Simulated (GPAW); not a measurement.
## BiOCl (P4/nmm): G0W0 on several meshes in GPAW

Wanted: mesh dependence and cost of G0W0 for BiOCl (P4/nmm).

Main program and level: GPAW 26.7.0; LDA and many-body steps on it, plane waves.

## Step 1: The structure

The structure is tetragonal, space group P4/nmm (No. 129). Conventional cell: a = 3.886 Å, b = 3.886 Å, c = 7.349 Å, α = 90.00°, β = 90.00°, γ = 90.00°. Nearest to Bi lie 4 O at 2.31 Å and 4 Cl at 3.06 Å. Cl has 4 Bi at 3.06 Å nearest. Nearest to O lie 4 Bi at 2.31 Å. Farther neighbours and most contacts between anions are not listed.

Coordinates:

```cif
data_structure
_symmetry_space_group_name_H-M 'P4/nmm:1'
_symmetry_Int_Tables_number 129
_cell_length_a 3.8855
_cell_length_b 3.8855
_cell_length_c 7.3489
_cell_angle_alpha 90.000
_cell_angle_beta 90.000
_cell_angle_gamma 90.000
_cell_volume 110.95
loop_
_atom_site_label
_atom_site_type_symbol
_atom_site_symmetry_multiplicity
_atom_site_Wyckoff_symbol
_atom_site_fract_x
_atom_site_fract_y
_atom_site_fract_z
_atom_site_occupancy
Bi1 Bi 2 c 0.50000 0.00000 0.32904 1
Cl1 Cl 2 c 0.00000 0.50000 0.14720 1
O1 O 2 b 0.00000 0.00000 0.50000 1
```

The cell and positions come from the Crystallography Open Database and are kept as given unless a step says otherwise. Spin-orbit coupling is left out unless a step names it.

## Step 2: Empty states on the mesh, 4×4×2 mesh, 1005 bands

This step: GPAW 26.7.0; DFT, LDA, plane waves, PAW.

The sums over transitions need many empty states on a uniform mesh; this step solves for them.

The input, run.py:

```python
import json
import numpy as np
from gpaw.mpi import world
from gpaw import GPAW

calc = GPAW('gs.gpw').fixed_density(kpts={'size': (4, 4, 2), 'gamma': True},
    parallel={'domain': 1, 'band': 1},
    txt='nscf.txt')
calc.diagonalize_full_hamiltonian(nbands=1005)
calc.write('full.gpw', mode='all')
res = {}
kpts = calc.get_ibz_k_points()
res['kpts'] = kpts
res['eigenvalues'] = [calc.get_eigenvalues(kpt=k) for k in range(len(kpts))]
res['n_electrons'] = calc.get_number_of_electrons()

if world.rank == 0:
    with open('result.json', 'w') as f:
        json.dump(res, f, default=lambda x: x.tolist())
```

Started as:

```bash
mpirun -n 4 gpaw python run.py
```

Numbers of over 12 decimals in the logs are rounded to 6 here.

The log of the run:

```text
Diagonalizing LCAO Hamiltonian
Converting LCAO to pw mode
convergence criteria:
- Maximum integral of absolute [eigenst]ate change: 4e-08 eV^2 / valence electron
maximum number of iterations: 100

SCF iterations
|iter     |     time |      energy | eigst |  dens |
|iter:   1|  |             | +0.46 |       |
|iter:   2|  |             | -0.94 |       |
|iter:   3|  |             | -2.13 |       |
[...]
|iter:   8|  |             | -5.54 |       |
|iter:   9|  |             | -6.61 |       |
|iter:  10|  |             | -7.49c|       |
SCF steps: 10
  __  _  _
 | _ |_)|_||  |
 |__||  | ||/\| - 26.7.0

Input parameters:
  mode=PW(ecut=600.0),
  convergence={'density': 1e-06, 'bands': -3},
  gpts=array([24, 24, 42]),
  kpts=MonkhorstPack(size=(4, 4, 2), gamma=True),
  maxiter=100,
  nbands=37,
  occupations=Occupations(name='fermi-dirac', width=0.001, fixmagmom=False),
  parallel={'domain': 1, 'band': 1},
  xc=XC(name='LDA')
Matrix size: 3733x3733
# Writing to full.gpw (mode='all')
  [... matrices ...]

timing:  # [seconds]
  Total: 151.317  # ━━━━━━━━━━━━━━━━━━━━━━━━━━━━━━━━━━━━━━━━━━━━━━━━━━━━━━━━━
```

Run time: 2.7 min. Hardware: 4 MPI ranks of Arm Neoverse V2, shared host; peak memory 5.6 GiB; 11 min of CPU time.

This step gave:

```yaml
gap: 2.538 eV
k_of_the_valence_top: 0.5, 0, 0.5
k_of_the_conduction_bottom: 0, 0, 0.5
least_direct_gap: 2.825 eV
k_points_computed: 12
lowest_point_of_the_top_converged_band_above_the_valence_top: 233.5420 eV
```

On this mesh the gap is 2.538 eV.

## Step 3: 4×4×2

G0W0 replaces the xc potential by the self-energy, built once from these orbitals. Only a window of levels is corrected, while the sums run over the empty bands that the input names.

This step: G0W0 on LDA, plane waves, PAW.

The input, run.py:

```python
import json
import numpy as np
from gpaw.mpi import world
from gpaw.response.g0w0 import G0W0

gw = G0W0('full.gpw',
    filename='gw',
    kpts=[0, 1, 7],
    bands=(26, 30),
    ecut=75,
    nbands=163,
    integrate_gamma='WS',
    ppa=True)
gw.calculate()
res = {mode: {k: v for k, v in r.items() if k != 'sigma_eskwn'}
       for mode, r in gw.all_results.items()}

if world.rank == 0:
    with open('result.json', 'w') as f:
        json.dump(res, f, default=lambda x: x.tolist())
```

Started as:

```bash
mpirun -n 4 gpaw python run.py
```

The log of the run:

```text
Using integrator: PointIntegrator
FrequencyGridDescriptor(from 0.000+0.000j to 0.000+27.211j eV, 2 points)
Nonperiodic BCs:  [False False False]
Using integrator: PointIntegrator
FrequencyGridDescriptor(from 0.000+0.000j to 0.000+27.211j eV, 2 points)
Nonperiodic BCs:  [False False False]
  ___  _ _ _
 |   || | | |
 | | || | | |
 |__ ||_____|
 |___|

BZ k-points: Symmetries present (total): 8

  [... matrices ...]
32 k-points: 4 x 4 x 2 Monkhorst-Pack grid + [1/8,1/8,1/4]
12 k-points in the irreducible part of the Brillouin zone
       k-points in crystal coordinates                weights
   0:     0.00000000    0.00000000    0.00000000          1/32
   1:     0.00000000    0.00000000    0.50000000          1/32
   2:     0.25000000    0.00000000    0.00000000          4/32
   3:     0.25000000    0.00000000    0.50000000          4/32
   4:     0.25000000    0.25000000    0.00000000          4/32
   5:     0.25000000    0.25000000    0.50000000          4/32
   6:     0.50000000    0.00000000    0.00000000          2/32
   7:     0.50000000    0.00000000    0.50000000          2/32
   8:     0.50000000    0.25000000    0.00000000          4/32
   9:     0.50000000    0.25000000    0.50000000          4/32
          ...
  11:     0.50000000    0.50000000    0.50000000          1/32

Distributing spins, k-points and bands (1 x 3 x 4) over 4 processes
Number of blocks: 1

Quasi particle states:
k-points (IBZ indices): [0, 1, 7]
Band range: (26, 30)
  [... matrices ...]
Computational parameters:
Plane wave cut-off: 75 eV
Number of bands: 163
Coulomb cutoff: None
Broadening: 0.1 eV

fxc modes: GW
Kernel: RPA
Using Godby-Needs plasmon-pole approximation:
  Fitting energy: i*E0, E0 = 1.000 Hartree
Summing all q:

Calculating screened Coulomb potential
No Coulomb truncation
FrequencyGridDescriptor(from 0.000+0.000j to 0.000+27.211j eV, 2 points)
Removing empty qpoint cache files...

Calculating chi0 body with:
    Ground state adapter containing:
    Number of spins: 1
    Number of kpoints: 32
    Number of irreducible kpoints: 12
    Number of completely occupied states: 28
    Number of partially occupied states: 28
    Occupied states memory: 10.3359375 M / cpu

    Linear response parametrization:
    q_c: [0.0, 0.0, 0.0]
    Number of frequency points: 2
    Planewave cutoff: 75.0
    Number of bands: 163
    Number of planewaves: 167
    Broadening (eta): 1e-06
    comm.size: 4
    kncomm.size: 4
    blockcomm.size: 1

    Memory estimate of potentially large arrays:
        chi0_wGG: 0.851105 M / cpu
Integrating chi0 body.

Symmetries of q_c:
    Direct symmetries (Uq -> q): 8
    Indirect symmetries (TUq -> q): 8
In total 16 allowed symmetries.

  [... matrices ...]
12 groups of equivalent kpoints. 62.5% reduction.

Integral kind: response function
Integrating chi0 head and wings.

Symmetries of q_c:
    Direct symmetries (Uq -> q): 8
    Indirect symmetries (TUq -> q): 8
In total 16 allowed symmetries.

  [... matrices ...]
12 groups of equivalent kpoints. 62.5% reduction.

Integral kind: response function wings

Calculating chi0 body with:
    Ground state adapter containing:
    Number of spins: 1
    Number of kpoints: 32
    Number of irreducible kpoints: 12
    Number of completely occupied states: 28
    Number of partially occupied states: 28
    Occupied states memory: 10.3359375 M / cpu

    Linear response parametrization:
[... the further q-points ...]

Results:
f:      Occupation numbers
eps:     KS-eigenvalues [eV]
vxc:     KS vxc [eV]
exx:     Exact exchange [eV]
sigma:   Self-energies [eV]
dsigma:  Self-energy derivatives
Z:       Renormalization factors
qp:      QP-energies [eV]

k-point 0 (0): (0.000, 0.000, 0.000)                GW
band       f     eps     vxc     exx   sigma  dsigma       Z      qp
                                                                   GW
  26   1.000   3.741 -17.346 -21.226   3.500  -0.283   0.779   3.446
  27   1.000   3.957 -18.343 -21.493   3.122  -0.277   0.783   3.935
  28   0.000   7.714 -15.414 -10.974  -3.202  -0.210   0.826   8.738
  29   0.000   8.391 -15.398 -10.947  -3.106  -0.217   0.821   9.496

k-point 1 (1): (0.000, 0.000, 0.500)                GW
band       f     eps     vxc     exx   sigma  dsigma       Z      qp
                                                                   GW
  26   1.000   4.333 -19.862 -23.587   3.849  -0.296   0.772   4.429
  27   1.000   4.390 -17.592 -21.050   2.947  -0.266   0.790   3.986
[...]
k-point 2 (7): (0.500, 0.000, 0.500)                GW
band       f     eps     vxc     exx   sigma  dsigma       Z      qp
                                                                   GW
[...]
27   1.000   4.676 -18.743 -21.755   2.935  -0.269   0.788   4.615
  28   0.000   9.016 -15.444 -10.931  -3.172  -0.224   0.817  10.110
  29   0.000   9.016 -15.444 -10.931  -3.172  -0.224   0.817  10.111
```

Run time: 1.8 min. Hardware: 4 MPI ranks; peak memory 2.4 GiB.

This step gave:

| Quantity | Value |
| --- | --- |
| G0W0 gap on the points computed | 3.502 eV |
| least direct G0W0 gap on the computed points | 3.689 eV |
| Z at the valence top | 0.7882 |
| Z at the conduction bottom | 0.8292 |
| starting gap on the mesh | 2.538 eV |
| k of the valence top | 0.5, 0, 0.5 |
| k of the conduction bottom | 0, 0, 0.5 |

The gap on the mesh goes from 2.54 eV to 3.50 eV, a correction of +0.96 eV.

## Step 4: Empty states on the mesh, 6×6×4 mesh, 173 bands

This step: DFT, LDA, plane waves, PAW.

The input, run.py:

```python
import json
import numpy as np
from gpaw.mpi import world
from gpaw import GPAW

calc = GPAW('gs.gpw').fixed_density(kpts={'size': (6, 6, 4), 'gamma': True},
    nbands=201,
    convergence={'bands': 173},
    txt='nscf.txt')
calc.write('full.gpw', mode='all')
res = {}
kpts = calc.get_ibz_k_points()
res['kpts'] = kpts
res['eigenvalues'] = [calc.get_eigenvalues(kpt=k) for k in range(len(kpts))]
res['n_electrons'] = calc.get_number_of_electrons()

if world.rank == 0:
    with open('result.json', 'w') as f:
        json.dump(res, f, default=lambda x: x.tolist())
```

Started as:

```bash
mpirun -n 4 gpaw python run.py
```

The log of the run:

```text
Diagonalizing LCAO Hamiltonian
Converting LCAO to pw mode
convergence criteria:
- Maximum integral of absolute [eigenst]ate change: 4e-08 eV^2 / valence electron
maximum number of iterations: 100

SCF iterations
|iter     |     time |      energy | eigst |  dens |
|iter:   1|  |             | +4.08 |       |
|iter:   2|  |             | +2.90 |       |
|iter:   3|  |             | +1.81 |       |
[...]
|iter:  13|  |             | -6.58 |       |
|iter:  14|  |             | -7.07 |       |
|iter:  15|  |             | -7.55c|       |
SCF steps: 15
  __  _  _
 | _ |_)|_||  |
 |__||  | ||/\| - 26.7.0

Input parameters:
  mode=PW(ecut=600.0),
  convergence={'bands': 173},
  gpts=array([24, 24, 42]),
  kpts=MonkhorstPack(size=(6, 6, 4), gamma=True),
  maxiter=100,
  nbands=201,
  occupations=Occupations(name='fermi-dirac', width=0.001, fixmagmom=False),
  parallel={},
  xc=XC(name='LDA')
# Writing to full.gpw (mode='all')
  [... matrices ...]

timing:  # [seconds]
  Total: 0.106  # ━━━━━━━━━━━━━━━━━━━━━━━━━━━━━━━━━━━━━━━━━━━━━━━━━━━━━━━━━━━
```

Wall time 2.8 min (4 MPI ranks); peak memory 1.3 GiB.

Numbers from this step:

```
gap                                                           : 2.509 eV
k of the valence top                                          : 0.3333, 0, 0.5
k of the conduction bottom                                    : 0, 0, 0.5
least direct gap                                              : 2.825 eV
k points computed                                             : 30
lowest point of the top converged band, above the valence top : 62.3242 eV
```

On this mesh the gap is 2.509 eV.

## Step 5: 6×6×4

This step: G0W0 on LDA, plane waves, PAW.

The input, run.py:

```python
import json
import numpy as np
from gpaw.mpi import world
from gpaw.response.g0w0 import G0W0

gw = G0W0('full.gpw',
    filename='gw',
    kpts=[0, 2, 11],
    bands=(26, 30),
    ecut=75,
    nbands=163,
    integrate_gamma='WS',
    ppa=True)
gw.calculate()
res = {mode: {k: v for k, v in r.items() if k != 'sigma_eskwn'}
       for mode, r in gw.all_results.items()}

if world.rank == 0:
    with open('result.json', 'w') as f:
        json.dump(res, f, default=lambda x: x.tolist())
```

Started as:

```bash
mpirun -n 4 gpaw python run.py
```

The log of the run:

```text
Using integrator: PointIntegrator
FrequencyGridDescriptor(from 0.000+0.000j to 0.000+27.211j eV, 2 points)
Nonperiodic BCs:  [False False False]
Using integrator: PointIntegrator
FrequencyGridDescriptor(from 0.000+0.000j to 0.000+27.211j eV, 2 points)
Nonperiodic BCs:  [False False False]
  ___  _ _ _
 |   || | | |
 | | || | | |
 |__ ||_____|
 |___|

BZ k-points: Symmetries present (total): 8

  [... matrices ...]
144 k-points: 6 x 6 x 4 Monkhorst-Pack grid + [1/12,1/12,1/8]
30 k-points in the irreducible part of the Brillouin zone
       k-points in crystal coordinates                weights
   0:     0.00000000    0.00000000    0.00000000          1/144
   1:     0.00000000    0.00000000    0.25000000          2/144
   2:     0.00000000    0.00000000    0.50000000          1/144
[...]
9:     0.33333333    0.00000000    0.00000000          4/144
          ...
  29:     0.50000000    0.50000000    0.50000000          1/144

Distributing spins, k-points and bands (1 x 3 x 4) over 4 processes
Number of blocks: 1

Quasi particle states:
k-points (IBZ indices): [0, 2, 11]
Band range: (26, 30)
  [... matrices ...]
Computational parameters:
Plane wave cut-off: 75 eV
Number of bands: 163
Coulomb cutoff: None
Broadening: 0.1 eV

fxc modes: GW
Kernel: RPA
Using Godby-Needs plasmon-pole approximation:
  Fitting energy: i*E0, E0 = 1.000 Hartree
Summing all q:

Calculating screened Coulomb potential
No Coulomb truncation
FrequencyGridDescriptor(from 0.000+0.000j to 0.000+27.211j eV, 2 points)
Removing empty qpoint cache files...

Calculating chi0 body with:
    Ground state adapter containing:
    Number of spins: 1
    Number of kpoints: 144
    Number of irreducible kpoints: 30
    Number of completely occupied states: 28
[...]
comm.size: 4
    kncomm.size: 4
    blockcomm.size: 1

    Memory estimate of potentially large arrays:
        chi0_wGG: 0.851105 M / cpu
Integrating chi0 body.

Symmetries of q_c:
    Direct symmetries (Uq -> q): 8
    Indirect symmetries (TUq -> q): 8
In total 16 allowed symmetries.

  [... matrices ...]
30 groups of equivalent kpoints. 79.166667% reduction.

Integral kind: response function
Integrating chi0 head and wings.

Symmetries of q_c:
    Direct symmetries (Uq -> q): 8
    Indirect symmetries (TUq -> q): 8
In total 16 allowed symmetries.

  [... matrices ...]
30 groups of equivalent kpoints. 79.166667% reduction.

Integral kind: response function wings

Calculating chi0 body with:
    Ground state adapter containing:
    Number of spins: 1
    Number of kpoints: 144
    Number of irreducible kpoints: 30
    Number of completely occupied states: 28
    Number of partially occupied states: 28
[... the further q-points ...]

Results:
f:      Occupation numbers
eps:     KS-eigenvalues [eV]
vxc:     KS vxc [eV]
exx:     Exact exchange [eV]
sigma:   Self-energies [eV]
dsigma:  Self-energy derivatives
Z:       Renormalization factors
qp:      QP-energies [eV]

k-point 0 (0): (0.000, 0.000, 0.000)                GW
band       f     eps     vxc     exx   sigma  dsigma       Z      qp
                                                                   GW
  26   1.000   3.741 -17.346 -21.237   3.508  -0.284   0.779   3.444
  27   1.000   3.957 -18.343 -21.513   3.136  -0.276   0.784   3.931
  28   0.000   7.714 -15.414 -10.993  -3.184  -0.210   0.827   8.737
[...]
k-point 1 (2): (0.000, 0.000, 0.500)                GW
band       f     eps     vxc     exx   sigma  dsigma       Z      qp
                                                                   GW
[...]
k-point 2 (11): (0.333, 0.000, 0.500)                GW
band       f     eps     vxc     exx   sigma  dsigma       Z      qp
                                                                   GW
[...]
28   0.000   9.212 -15.483 -10.899  -3.209  -0.227   0.815  10.333
  29   0.000   9.347 -16.706 -11.993  -3.219  -0.234   0.810  10.557
```

It took 12 min on 4 MPI ranks; peak memory 3.4 GiB; 48 min of CPU time.

This step gave:

```
G0W0 gap on the points computed              : 3.332 eV
least direct G0W0 gap on the computed points : 3.684 eV
Z at the valence top                         : 0.7869
Z at the conduction bottom                   : 0.8299
starting gap on the mesh                     : 2.509 eV
k of the valence top                         : 0.3333, 0, 0.5
k of the conduction bottom                   : 0, 0, 0.5
```

Against G0W0 in GPAW (4×4×2 mesh, 163 bands, screening to 75 eV, Godby-Needs plasmon pole), the gap moves by −0.170 eV.

## Step 6: Side by side

Times are wall times on 4 MPI ranks of Arm Neoverse V2, shared host, good to a factor of about two.

| run | mesh | bands | screening cutoff (eV) | DFT gap (eV) | gap on the mesh (eV) | direct (eV) | time |
| --- | --- | --- | --- | --- | --- | --- | --- |
| 4×4×2 | 4×4×2 | 163 | 75 | 2.538 | 3.502 | 3.689 | 1.8 min |
| 6×6×4 | 6×6×4 | 163 | 75 | 2.509 | 3.332 | 3.684 | 12 min |

## Step 7: Results

```yaml
4x4x2: 3.502 eV
6x6x4: 3.332 eV
known_limits: not at the basis limit; no spin-orbit coupling; coarse k mesh
```

6×6×4: −0.170 eV against 4×4×2, −0.030 eV of it in the start. Bands and cutoff are finite, so the gap is not at the basis limit. The miss can reach some tenths of an eV and take either sign; the mesh is an error of its own. These stock PAW sets were not made for GW. In the G0W0 runs levels were corrected at 3 k points alone, so a gap called «on the mesh» is the least over those, and an edge elsewhere would be missed. A denser mesh or path gives a starting gap of 2.46 eV: the GW mesh misses a band edge, so its gaps are not the fundamental one. The 4×4×2 mesh is coarse for this cell, which bears on the long-range parts of exchange and screening. Where an edge is built on 6p states of lead, bismuth or thallium, scalar-relativistic gaps usually stand too wide, by a few tenths to over one eV. The many-body steps are scalar-relativistic: spin-orbit coupling is not in them.

[Paths, hosts, dates, memory and timing lines, banners, echoed tables and standing remarks are left out of the program output.]

[Logs are printed without paths, hosts, clocks, repeated set-up lines and the standing remarks that a program may print on its own settings, such as how far it seeks lower states.]

[Runs of the session that timed out or met a known fault of the program may be left out.]

[Hosts, paths, dates, database ids (printed as entryN), source tags and the programs' standing remarks are cut or masked in the printed files.]
